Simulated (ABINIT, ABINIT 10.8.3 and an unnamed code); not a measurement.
**Excitons of Al2O3 (Corundum): kernels and approximations**

Aim: the absorption spectrum of Al2O3 (Corundum) with electron-hole interaction, and what each part of the kernel does.

Program: ABINIT 10.8.3 and the unnamed code. Level of theory: PBE and many-body steps on it, plane waves. Results are calculated unless marked as measured.

## Step 1: Starting point

Symmetry: R-3c, No. 167, trigonal system. Conventional cell: a = 4.760 Å, b = 4.760 Å, c = 12.996 Å, α = 90.00°, β = 90.00°, γ = 120.00°. Al has 6 O at 1.85 to 1.97 Å nearest. O has 4 Al at 1.85 to 1.97 Å nearest. Farther neighbours and most contacts between anions are not listed.

The cell and positions come from the Crystallography Open Database and are kept as given unless a step says otherwise.

## Step 2: Empty states on the mesh, 2×2×2 mesh, 71 bands

This step: ABINIT 10.8.3; DFT, PBE, plane waves, norm-conserving pseudopotentials.

The sums over transitions need many empty states on a uniform mesh; this step solves for them.

Input file run.abi:

```
acell 3*1.0 Angstrom
rprim 
  2.380249999995 1.374237978213 4.331866666707
  -2.380249999995 1.374237978213 4.331866666707
  -0.000000000000 -2.748475956495 4.331866666685
ntypat 2
znucl 13 8
natom 10
typat 1 1 1 1 2 2 2 2 2 2
xred 
  0.352160000000 0.352160000000 0.352160000000
  0.147840000000 0.147840000000 0.147840000000
  0.647840000000 0.647840000000 0.647840000000
  0.852160000000 0.852160000000 0.852160000000
  0.556680000000 0.943320000000 0.250000000000
  0.250000000000 0.556680000000 0.943320000000
  0.943320000000 0.250000000000 0.556680000000
  0.443320000000 0.056680000000 0.750000000000
  0.750000000000 0.443320000000 0.056680000000
  0.056680000000 0.750000000000 0.443320000000
pp_dirpath "pseudos"
pseudos "Al.upf, O.upf"
ecut 36
ngkpt 2 2 2
nshiftk 1
shiftk 0 0 0
kptopt 1
chksymbreak 0
iscf -2
irdden 1
istwfk *1
nband 71
nbdbuf 6
tolwfr 1e-09
nstep 60
prtvol 0
indata_prefix "in"
outdata_prefix "out"
tmpdata_prefix "tmp"
```

Started as:

```bash
> OMP_NUM_THREADS=1 mpirun -n 4 abinit run.abi > log
```

Numbers of over 12 decimals in the logs are rounded to 6 here.

What it wrote:

```text
.Version 10.8.3 of ABINIT. v10.8.2 released Aug 2026.

 Symmetries : space group R-3 c (#167); Bravais hR (rhombohedral)
[... echo of the input left out ...]
== DATASET  1 ==================================================================
-   mpi_nproc: 4, omp_nthreads: 1 (-1 if OMP is not activated)

--- !DatasetInfo
iteration_state: {dtset: 1, }
dimensions: {natom: 10, nkpt: 4, mband: 71, nsppol: 1, nspinor: 1, nspden: 1, mpw: 5936, }
cutoff_energies: {ecut:  36.0, pawecutdg:  -1.0, }
[...]
0.94148    0.94148    0.96383    0.96383    1.06785    1.06785    1.07468    1.07655
   1.07655    1.09323    1.17996    1.17996    1.18365    1.22554    1.22554    1.26313
   1.26313    1.29239    1.33236    1.33236    1.36899    1.36899    1.43824
 prteigrs : prtvol=0 or 1, do not print more k-points.

== END DATASET(S) ==============================================================
================================================================================

 -outvars: echo values of variables after computation  --------
            nband          71
             nkpt           4
          spgroup         167
 [... the other variables as echoed above ...]

 Calculation completed.
```

The job ended after 15 s (4 MPI ranks of Arm Neoverse V1, shared host; peak memory 0.33 GiB).

Numbers from this step:

| Property | Result |
| --- | --- |
| gap | 6.266 eV |
| k of the valence top | 0, 0, 0 |
| k of the conduction bottom | 0, 0, 0 |
| least direct gap | 6.266 eV |
| k points computed | 4 |
| lowest point of the top converged band, above the valence top | 29.19 eV |

On this mesh the gap is 6.266 eV.

The density comes from a self-consistent run that is not shown.

## Step 3: Screening, 2×2×2 mesh, 65 bands, screening to 98 eV

The RPA dielectric matrix is built and inverted for each q.

This step: RPA screening on PBE, plane waves, norm-conserving pseudopotentials.

run.abi, as its differences from that of step 2:

```diff
@@ -28,10 +28,11 @@
 chksymbreak 0
-iscf -2
-irdden 1
 istwfk *1
-nband 71
-nbdbuf 6
-tolwfr 1e-09
-nstep 60
-prtvol 0
+occopt 1
+irdwfk 1
+optdriver 3
+nband 65
+ecuteps 3.6
+inclvkb 2
+awtr 1
+symchi 1
 indata_prefix "in"
```

What it wrote:

```text
.Version 10.8.3 of ABINIT. v10.8.2 released Aug 2026.

 Symmetries : space group R-3 c (#167); Bravais hR (rhombohedral)
[... echo of the input left out ...]
== DATASET  1 ==================================================================
-   mpi_nproc: 4, omp_nthreads: 1 (-1 if OMP is not activated)

--- !DatasetInfo
iteration_state: {dtset: 1, }
dimensions: {natom: 10, nkpt: 4, mband: 65, nsppol: 1, nspinor: 1, nspden: 1, mpw: 5936, }
cutoff_energies: {ecut:  36.0, pawecutdg:  -1.0, }
[...]
--------------------------------------------------------------------------------
[... chi0 elements left out ...]
 For q-point:  0.000010 0.000020 0.000030
  dielectric constant =   3.1251
  dielectric constant without local fields =   3.2561

  Average fulfillment of the sum rule on Im[epsilon] for q-point    1 :     31.37  [%]
[... wings left out ...]
  q-point number  2        q = ( 0.500000, 0.000000, 0.000000) [r.l.u.]
--------------------------------------------------------------------------------
[... chi0 elements left out ...]
  Average fulfillment of the sum rule on Im[epsilon] for q-point    2 :     40.58  [%]

 [... 2 further q-points ...]
```

Wall time 14 s (4 MPI ranks); peak memory 0.96 GiB.

This step gave:

- ε∞ with local fields, on this mesh, along the program's q direction: 3.125
- the same without local fields: 3.256
- plasma frequency: 27.90 eV
- plane waves in the screening matrix: 181

Local fields lower ε∞ by 4 %. On a Γ-centred mesh this coarse the value itself is usually too large, while a short band sum pulls it down.

## Step 4: Self-energy, 2×2×2 mesh, 65 bands, screening to 98 eV

The self-energy is evaluated for the states that the input lists, and the levels follow from it, in one-shot runs by the linearised quasiparticle equation.

This step: G0W0 on PBE, plane waves, norm-conserving pseudopotentials.

run.abi, as its differences from that of step 3:

```diff
@@ -31,8 +31,15 @@
 irdwfk 1
-optdriver 3
+optdriver 4
 nband 65
+gwcalctyp 0
+ecutsigx 36
+symsigma 1
+nkptgw 1
+kptgw 
+  0.0000000000 0.0000000000 0.0000000000
+bdgw 
+  22 26
 ecuteps 3.6
-inclvkb 2
-awtr 1
-symchi 1
+irdscr 1
+ppmodel 1
 indata_prefix "in"
```

What it wrote:

```text
.Version 10.8.3 of ABINIT. v10.8.2 released Aug 2026.

 Symmetries : space group R-3 c (#167); Bravais hR (rhombohedral)
[... echo of the input left out ...]
== DATASET  1 ==================================================================
-   mpi_nproc: 4, omp_nthreads: 1 (-1 if OMP is not activated)

--- !DatasetInfo
iteration_state: {dtset: 1, }
dimensions: {natom: 10, nkpt: 4, mband: 65, nsppol: 1, nspinor: 1, nspden: 1, mpw: 5936, }
cutoff_energies: {ecut:  36.0, pawecutdg:  -1.0, }
[...]
24   5.182 -20.399 -25.232   4.516   0.824  -0.213 -20.660  -0.261   4.921
       25  11.448 -13.775  -8.656  -2.898   0.863  -0.158 -11.858   1.917  13.365
       26  14.369 -11.418  -5.974  -3.123   0.871  -0.148  -9.397   2.021  16.390

== END DATASET(S) ==============================================================
================================================================================

 -outvars: echo values of variables after computation  --------
           etotal      0.0000000000E+00
            nband          65
             nkpt           4
          spgroup         167
 [... the other variables as echoed above ...]

 Calculation completed.
```

It took 3.4 s on 4 MPI ranks; peak memory 0.64 GiB.

This step gave:

```
G0W0 gap on the points computed              : 8.444 eV
starting gap on the mesh                     : 6.266 eV
k of the valence top                         : 0, 0, 0
k of the conduction bottom                   : 0, 0, 0
least direct G0W0 gap on the computed points : 8.444 eV
```

The gap on the mesh goes from 6.27 eV to 8.44 eV, a correction of +2.18 eV.

The gap opens by 2.178 eV; the next steps shift the empty bands rigidly by 2.178 eV.

## Step 5: Excitons

Optical absorption needs the electron-hole interaction, solved here in a basis of vertical transitions on the mesh.

This step: Bethe-Salpeter equation on PBE with a scissors shift, plane waves, norm-conserving pseudopotentials.

run.abi, as its differences from that of step 4:

```diff
@@ -31,15 +31,17 @@
 irdwfk 1
-optdriver 4
-nband 65
-gwcalctyp 0
-ecutsigx 36
-symsigma 1
-nkptgw 1
-kptgw 
-  0.0000000000 0.0000000000 0.0000000000
-bdgw 
-  22 26
+optdriver 99
+bs_calctype 1
+mbpt_sciss 2.178 eV
+bs_loband 9
+nband 29
+bs_exchange_term 1
+bs_coulomb_term 11
+bs_coupling 0
+bs_algorithm 1
+bs_freq_mesh 0 14 0.1 eV
+zcut 0.15 eV
 ecuteps 3.6
+ecutwfn 18
+inclvkb 2
 irdscr 1
-ppmodel 1
 indata_prefix "in"
```

What it wrote:

```text
.Version 10.8.3 of ABINIT. v10.8.2 released Aug 2026.

 Symmetries : space group R-3 c (#167); Bravais hR (rhombohedral)
[... echo of the input left out ...]
== DATASET  1 ==================================================================
-   mpi_nproc: 4, omp_nthreads: 1 (-1 if OMP is not activated)

--- !DatasetInfo
iteration_state: {dtset: 1, }
dimensions: {natom: 10, nkpt: 4, mband: 29, nsppol: 1, nspinor: 1, nspden: 1, mpw: 2110, }
cutoff_energies: {ecut:  18.0, pawecutdg:  -1.0, }
electrons: {nelect:   4.80000000E+01, charge:   0.00000000E+00, occopt:   1.00000000E+00, tsmear:   1.00000000E-02, }

 Exciton: Calculation of dielectric properties by solving the Bethe-Salpeter equation
 in frequency domain and reciprocal space on a transitions basis set.
 Based on a program developed by L. Reining, V. Olevano, F. Sottile,
 S. Albrecht, and G. Onida. Incorporated in ABINIT by M. Giantomassi.

.Using double precision arithmetic ; gwpc =  8

[... cell and pseudopotentials left out ...]
--------------------------------------------------------------------------------

 ==== K-mesh for the wavefunctions ====
 Number of points in the irreducible wedge :     4
[... list of points left out ...]
 Together with 12 symmetry operations and time-reversal symmetry
 yields     8 points in the full Brillouin Zone.

 ==== Q-mesh for the screening function ====
 Number of points in the irreducible wedge :     4
[... list of points left out ...]
 Together with 12 symmetry operations and time-reversal symmetry
 yields     8 points in the full Brillouin Zone.

 vcoul_init : cutoff-mode = AUXILIARY_FUNCTION
 q-points for optical limit:   1
     1)      0.000010    0.000020    0.000030
 setmesh: FFT mesh size selected  =    30x   30x   30
          total number of points  =        27000

 ==== Fundamental parameters for the solution of the Bethe-Salpeter equation: ====
 Algorithm: Direct diagonalization.
 Dimension of the v, W matrices,  npweps  = 181
 Cutoff for the wavefunctions,    npwwfn  = 2109
 Number of k-points in the IBZ,   nkibz   = 4
 Highest empty band included,     nband   = 29
 === Spin UP ===
 Number of resonant transitions          640
 Lowest occupied state                   9
 Highest occupied state                  24
 Lowest unoccupied state                 25
 Highest unoccupied state                29
 Minimum frequency [eV]           Emin    =   0.00
 Maximum frequency [eV]           Emax    =  14.00
 Frequency step [eV]              dE      =   0.10
 Lorentzian broadening [eV]       eta     =   0.15
 RPA L0 with KS energies and KS wavefunctions
 Scissors operator energy [eV] =          2.18
 Local fields effects (v term) included
 Excitonic effects (W term) included
 Full W_GG' included
 W is read from an external SCR file
 Resonant-only calculation (Hermitian case)

 Calculating epsilon_Macro(q-->0,w), along the following directions:
 q = (  1.181896  0.000000  0.000000) [r.l.u.]
 q = (  0.000000  1.181896  0.000000) [r.l.u.]
 q = (  0.000000  0.000000  1.181896) [r.l.u.]
 q = (  0.715882 -0.715882  0.000000) [r.l.u.]
 q = (  0.413315  0.413315 -0.826630) [r.l.u.]
 q = (  1.302849  1.302849  1.302849) [r.l.u.]
 Number of electrons calculated from density =   47.9440; Expected =   48.0000
 average of density, n =  0.083566
 r_s =    1.4189
 omega_plasma =   27.8849 [eV]

. Writing resonant excitonic Hamiltonian on file out_BSR; file size=   0.00 [Gb].
 Direct diagonalization of the resonant excitonic Hamiltonian, Matrix size= 640
. Using LAPACK sequential version.
 Excitonic eigenvalues in eV up to n=   32
   7.14745   7.19896   7.19917   7.64676   7.64719   8.44907   8.44917   8.57579
   8.57581   9.80546   9.80742   9.84957   9.85165  10.06528  10.07110  10.07184
  10.07468  10.07547  10.13529  10.26611  10.30173  10.30258  10.40537  10.45241
  10.45355  10.55081  10.55256  10.61792  10.61882  10.62022  10.63711  10.64116

 First excitonic eigenvalue=    7.15 [eV]
 Last  excitonic eigenvalue=   18.25 [eV]

 GW  direct gap       8.44  0.00 [eV]
 EXC direct gap       7.15  0.00 [eV]
 EXC binding energy   1.30  0.00 [eV]

 Excitonic eigenvalues up to the GW energy gap [eV]
  1 (  7.15  0.00)
  2 (  7.20  0.00)
  3 (  7.20  0.00)
  4 (  7.65  0.00)
  5 (  7.65  0.00)

 Macroscopic dielectric function:
 omega [eV] <KS_RPA_nlf>  <GW_RPA_nlf>  <BSE>
   0.0000   2.2177   0.0000   2.0012   0.0000   2.2236   0.0000
   0.1000   2.2178   0.0004   2.0012   0.0002   2.2238   0.0004
   0.2000   2.2182   0.0008   2.0014   0.0004   2.2242   0.0008
   0.3000   2.2189   0.0012   2.0018   0.0006   2.2248   0.0012
   0.4000   2.2198   0.0016   2.0022   0.0008   2.2257   0.0016
   0.5000   2.2210   0.0020   2.0029   0.0010   2.2269   0.0020
   0.6000   2.2224   0.0024   2.0036   0.0012   2.2283   0.0024
   0.7000   2.2242   0.0028   2.0045   0.0014   2.2300   0.0028
   0.8000   2.2262   0.0032   2.0055   0.0017   2.2320   0.0032
   0.9000   2.2284   0.0036   2.0067   0.0019   2.2342   0.0036

 Writing KS-RPA macroscopic dielectric function without local fields to file: out_RPA_NLF_MDF
 Writing GW-RPA macroscopic dielectric function without local fields to file: out_GW_NLF_MDF
 Writing EXC Macroscopic dielectric function to file: out_EXC_MDF

== END DATASET(S) ==============================================================
================================================================================

 -outvars: echo values of variables after computation  --------
           etotal      0.0000000000E+00
            nband          29
             nkpt           4
          spgroup         167
 [... the other variables as echoed above ...]

 Calculation completed.
```

Run time: 27 s. Hardware: 4 MPI ranks; peak memory 0.43 GiB.

This step gave:

| Quantity | Value |
| --- | --- |
| direct gap of the transition levels | 8.444 eV |
| transitions in the window | 640 |
| first strong exciton (over a fiftieth of the strongest listed) | 7.147 eV |
| lowest state | 7.147 eV |
| binding of the lowest state below the direct gap | 1.297 eV |
| Coulomb term of one mesh cell | 1.488 eV |

The binding is 0.87 times the screened Coulomb term of one mesh cell (1.49 eV), so it is not shown settled.

The lowest state lies at 7.147 eV, 1.297 eV under the direct gap.

Lines within 3 meV are set at the lowest of them, and the highest group, which the list may cut short, is left out. Lines of the exciton spectrum (strongest = 100):

```csv
position (eV),lines merged,"oscillator strength, relative"
7.147,1,34
7.199,2,66
7.647,2,0.0
8.449,2,0.0
8.576,2,9.3
9.806,2,0.0
9.850,2,100
10.065,1,3.4
```

The ε₂ has structure finer than the step of the table below, so its rows give means over 0.5 eV, whole bins alone (the curve runs from 0 to 13.9 eV). Peaks (eV: height): BSE 7.20: 6.22, 9.90: 6.82, 10.30: 5.75, 11.20: 8.47; no electron-hole interaction 8.50: 3.59, 11.30: 3.18, 11.90: 3.85, 12.90: 7.40; Kohn-Sham, no shift 6.30: 3.69, 9.10: 3.29, 9.80: 3.76, 10.70: 7.43, 11.90: 4.18, 13.00: 3.50.

Mean over the three Cartesian directions of q; broadening 0.15 eV; transition window only. Limits: finite bands, cutoff and mesh; coarse k mesh; exciton not shown settled in the k mesh. ε₂ against photon energy; means over each step:

```csv
photon energy (eV),BSE,no electron-hole interaction,"Kohn-Sham, no shift"
0.5,0.00195,0.00102,0.00196
1.0,0.00397,0.00205,0.00404
1.5,0.00616,0.00316,0.00628
2.0,0.00862,0.00433,0.00885
2.5,0.0115,0.00564,0.0119
3.0,0.0150,0.00712,0.0159
3.5,0.0195,0.00882,0.0213
4.0,0.0256,0.0109,0.0293
4.5,0.0345,0.0134,0.0431
5.0,0.0487,0.0168,0.0725
5.5,0.0748,0.0213,0.171
6.0,0.137,0.0280,1.20
6.5,0.387,0.0389,1.72
7.0,3.13,0.0605,0.260
7.5,1.87,0.119,0.262
8.0,0.379,0.496,0.251
8.5,0.601,2.28,0.394
9.0,0.499,0.425,2.03
9.5,1.90,0.211,2.21
10.0,5.48,0.293,2.68
10.5,3.63,0.281,4.86
11.0,4.86,1.30,6.39
11.5,4.16,2.03,3.82
12.0,2.16,3.03,3.31
12.5,1.65,3.19,1.29
13.0,1.60,6.56,2.71
13.5,0.972,4.88,1.27
```

## Step 6: Triplet (no exchange term)

run.abi, as its differences from that of step 5:

```diff
@@ -34,5 +34,5 @@
 mbpt_sciss 2.178 eV
-bs_loband 9
-nband 29
-bs_exchange_term 1
+bs_loband 15
+nband 26
+bs_exchange_term 0
 bs_coulomb_term 11
@@ -40,3 +40,3 @@
 bs_algorithm 1
-bs_freq_mesh 0 14 0.1 eV
+bs_freq_mesh 0 12 0.1 eV
 zcut 0.15 eV
```

What it wrote:

```text
.Version 10.8.3 of ABINIT. v10.8.2 released Aug 2026.

 Symmetries : space group R-3 c (#167); Bravais hR (rhombohedral)
[... echo of the input left out ...]
== DATASET  1 ==================================================================
-   mpi_nproc: 4, omp_nthreads: 1 (-1 if OMP is not activated)

--- !DatasetInfo
iteration_state: {dtset: 1, }
dimensions: {natom: 10, nkpt: 4, mband: 26, nsppol: 1, nspinor: 1, nspden: 1, mpw: 2110, }
cutoff_energies: {ecut:  18.0, pawecutdg:  -1.0, }
electrons: {nelect:   4.80000000E+01, charge:   0.00000000E+00, occopt:   1.00000000E+00, tsmear:   1.00000000E-02, }

 Exciton: Calculation of dielectric properties by solving the Bethe-Salpeter equation
 in frequency domain and reciprocal space on a transitions basis set.
 Based on a program developed by L. Reining, V. Olevano, F. Sottile,
 S. Albrecht, and G. Onida. Incorporated in ABINIT by M. Giantomassi.

.Using double precision arithmetic ; gwpc =  8

[... cell and pseudopotentials left out ...]
--------------------------------------------------------------------------------

 ==== K-mesh for the wavefunctions ====
 Number of points in the irreducible wedge :     4
[... list of points left out ...]
 Together with 12 symmetry operations and time-reversal symmetry
 yields     8 points in the full Brillouin Zone.

 ==== Q-mesh for the screening function ====
 Number of points in the irreducible wedge :     4
[... list of points left out ...]
 Together with 12 symmetry operations and time-reversal symmetry
 yields     8 points in the full Brillouin Zone.

 vcoul_init : cutoff-mode = AUXILIARY_FUNCTION
 q-points for optical limit:   1
     1)      0.000010    0.000020    0.000030
 setmesh: FFT mesh size selected  =    30x   30x   30
          total number of points  =        27000

[...]
average of density, n =  0.083566
 r_s =    1.4189
 omega_plasma =   27.8849 [eV]

. Writing resonant excitonic Hamiltonian on file out_BSR; file size=   0.00 [Gb].
 Direct diagonalization of the resonant excitonic Hamiltonian, Matrix size= 160
. Using LAPACK sequential version.
 Excitonic eigenvalues in eV up to n=   32
   7.14767   7.18478   7.18484   7.61765   7.61770   8.42778   8.42788   8.57219
   8.57232   9.79505   9.79553   9.86556   9.86620  10.00414  10.05927  10.05975
  10.06126  10.06181  10.11016  10.30710  10.30731  10.43189  10.56611  10.56642
  10.62551  10.62566  10.64251  10.64265  10.64995  10.66561  10.66621  10.74430

 First excitonic eigenvalue=    7.15 [eV]
 Last  excitonic eigenvalue=   13.27 [eV]

 GW  direct gap       8.44  0.00 [eV]
 EXC direct gap       7.15  0.00 [eV]
 EXC binding energy   1.30  0.00 [eV]

 Excitonic eigenvalues up to the GW energy gap [eV]
  1 (  7.15  0.00)
  2 (  7.18  0.00)
  3 (  7.18  0.00)
  4 (  7.62  0.00)
  5 (  7.62  0.00)
  6 (  8.43  0.00)
  7 (  8.43  0.00)

 Macroscopic dielectric function:
 omega [eV] <KS_RPA_nlf>  <GW_RPA_nlf>  <BSE>
   0.0000   1.7211   0.0000   1.5806   0.0000   1.6990   0.0000
   0.1000   1.7212   0.0003   1.5806   0.0001   1.6991   0.0003
   0.2000   1.7215   0.0006   1.5808   0.0003   1.6994   0.0005
[...]
0.8000   1.7274   0.0024   1.5836   0.0012   1.7045   0.0021
   0.9000   1.7290   0.0027   1.5844   0.0013   1.7060   0.0024

 Writing KS-RPA macroscopic dielectric function without local fields to file: out_RPA_NLF_MDF
 Writing GW-RPA macroscopic dielectric function without local fields to file: out_GW_NLF_MDF
 Writing EXC Macroscopic dielectric function to file: out_EXC_MDF

== END DATASET(S) ==============================================================
================================================================================

 -outvars: echo values of variables after computation  --------
           etotal      0.0000000000E+00
            nband          26
             nkpt           4
          spgroup         167
 [... the other variables as echoed above ...]

 Calculation completed.
```

Elapsed: 6 s, on 4 MPI ranks; peak memory 0.42 GiB; 24 s of CPU time.

The lowest triplet lies at 7.148 eV; without spin-orbit coupling triplets are dark, so no spectrum is read.

[end of part 1 of 3]

[Paths, hosts, dates, memory and timing lines, banners, echoed tables and standing remarks are left out of the program output.]

[Logs are printed without paths, hosts, clocks, repeated set-up lines and the standing remarks that a program may print on its own settings, such as how far it seeks lower states.]

[Runs of the session that timed out or met a known fault of the program may be left out.]

[Hosts, paths, dates, database ids (printed as entryN), source tags and the programs' standing remarks are cut or masked in the printed files.]

[G0W0 gaps are taken among the corrected bands and points alone; a level outside them can change the order at an edge.]

[Where the unnamed code stands beside ABINIT at settings called matched, ABINIT's density can come from a denser mesh and the files from another edition; pairs whose starting gaps differed by over 0.03 eV were left out, so agreement reads better than it is.]
